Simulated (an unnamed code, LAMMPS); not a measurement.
## 69In2O3-31Ga2O3 (mol %) with crystalline order left by the classical run (80 atoms): a reference run and its variants

Density of this cell: 6.40 g/cm³. The cell holds 80 atoms: 22 In, 10 Ga and 48 O. Its edges and angles: a = 10.118 Å, b = 10.118 Å, c = 10.118 Å, α = 90.0°, β = 90.0°, γ = 90.0°. 80 atoms (22 Sc, 10 Fe, 48 O) placed at random at 3.87 g/cm³, melted at 5000 K for 10 ps at fixed volume with the Morse and Coulomb pair potential with partial charges (Pedone, Malavasi, Menziani, Cormack and Segre, J. Phys. Chem. B 110, 11780 (2006)). Quenched from 5000 K to 300 K at 20 K/ps and fixed volume, held 10 ps at zero pressure, then minimised at fixed cell. Then Sc was replaced by In, Fe was replaced by Ga and the cell scaled by 1.027 (the potential has no terms for the new elements, so the cell is a start for a DFT relaxation).

Geometry: as in the input.

Reference run: Kohn-Sham DFT, PBE, PAW (set soft_2), plane waves (unnamed code), cutoff 420 eV, Γ point, gaussian smearing of 0.05 eV.

| Property | Result |
| --- | --- |
| r.m.s. force component | 0.5025 eV/Å |
| pressure | -0.04665 GPa |
| gap (highest filled to lowest empty level) | 0.8283 eV |
| SCF cycles | 10 |
| time | 20 s on 4 threads of Arm Neoverse V2, shared host |

Q: Estimate how much each variant changes the results, and its time and memory.
- functional HSE06
- functional r2SCAN (500 eV)
- functional LDA
- functional PBE0
- functional PBEsol

Each row is set against the plane-wave reference (Kohn-Sham DFT, PBE, PAW (set soft_2), plane waves; r.m.s. force component 0.502 eV/Å). Times are for 4 threads of Arm Neoverse V2, shared host. The reference's time includes grids, which some other runs skip.

```csv
run,"Δ force, r.m.s. (meV/Å)",share of r.m.s. force (%),Δ pressure (GPa),Δ gap (eV),cycles,time,host memory (GiB)
reference,-,-,-,-,10,20 s,1.6
functional HSE06,98.5,19.6,-7.13,1.54,22,5.8 min,3.8
functional r2SCAN (500 eV),64.6,12.9,-6.41,0.541,10,43 s,3.0
functional LDA,99.2,19.7,-10.6,-0.117,12,22 s,1.5
functional PBE0,99.2,19.7,-7.28,2.26,23,6.1 min,3.8
functional PBEsol,49.8,9.91,-5.72,-0.0817,10,19 s,1.6
```

Among the changes of functional, dispersion, potentials or spin set against this reference, functional LDA moves the forces most, by 99 meV/Å r.m.s. (20 %). The gap changes by +1.54 eV with HSE06. 

[Logs are printed without paths, hosts, clocks, repeated set-up lines and the standing remarks that a program may print on its own settings, such as how far it seeks lower states.]

[Hosts, paths, dates, database ids (printed as entryN), source tags and the programs' standing remarks are cut or masked in the printed files.]
